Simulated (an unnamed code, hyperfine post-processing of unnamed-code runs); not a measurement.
# A contact shift by hand: 7Li in LiNiPO4

A spin-polarised calculation (DFT, PBEsol+U, plane-wave PAW, default files (PAW set soft_2), collinear spin, scalar-relativistic; the unnamed code) with all Ni moments parallel (S = 1 each) puts a spin density ρ↑ − ρ↓ of -0.002508 e/Å³, counted along the moments, at one Li nucleus (6 Ni through links of 90 to 98° (4), 108 to 110° (2) and 121 to 124° (2)). Take g = 2, spin-only moments and Θ = 0 K (a pure Curie law); γ/2π of 7Li is 16.5483 MHz/T.

**Task.** Find the contact field, the hyperfine constant and the contact shift at 330 K and 400 K, supposing that the crystal is a paramagnet with these local moments at both.

1. A spin density ρ_s carries a moment density μB ρ_s, and the contact field is B_c = (2μ₀/3) μB ρ_s. For 1 e/Å³ that is 7.769 T, so B_c = -0.01948 T.

2. With H = A S·I summed over the ions, A = γB_c/(2πS) = 16.5483 × −0.01948 / 1 = -0.322 MHz.

3. In a field B0 the paramagnet reaches only a fraction of saturation, M/M_sat = g μB (S + 1) B0 / [3 k_B (T − Θ)]. At 330 K this is 2.7140e-03 per tesla, or 0.638 % at 2.35 T.

4. The shift is that fraction of B_c over B0, so B0 drops out: δ = -0.01948 × 2.7140e-03 × 10⁶ = -53 ppm at 330 K.

5. At 400 K it scales by (330 − Θ)/(400 − Θ) = 0.825, to -44 ppm.

6. The sign says that the spin at the nucleus is opposite to the Ni moments, as where spin polarisation outweighs delocalisation. Over this level and the 2 others of the session's ladder with the same moment and an open gap (any hybrids aside), the field runs from -0.0314 to -0.0171 T. Spin flips in this cell gave a rough Θ of -87 K, not relied on, which would scale the first shift by 0.79. Orbital and pseudocontact parts are not included.

Run time: 2.7 min on 4 threads of Arm Neoverse V1, shared host (unnamed code, SCF and fields at the nuclei, PBEsol+U, spin-polarised, LiNiPO4, 28 atoms, k-mesh 5×4×3, cutoff 420 eV).

[Hosts, paths, dates, database ids (printed as entryN), source tags and the programs' standing remarks are cut or masked in the printed files.]
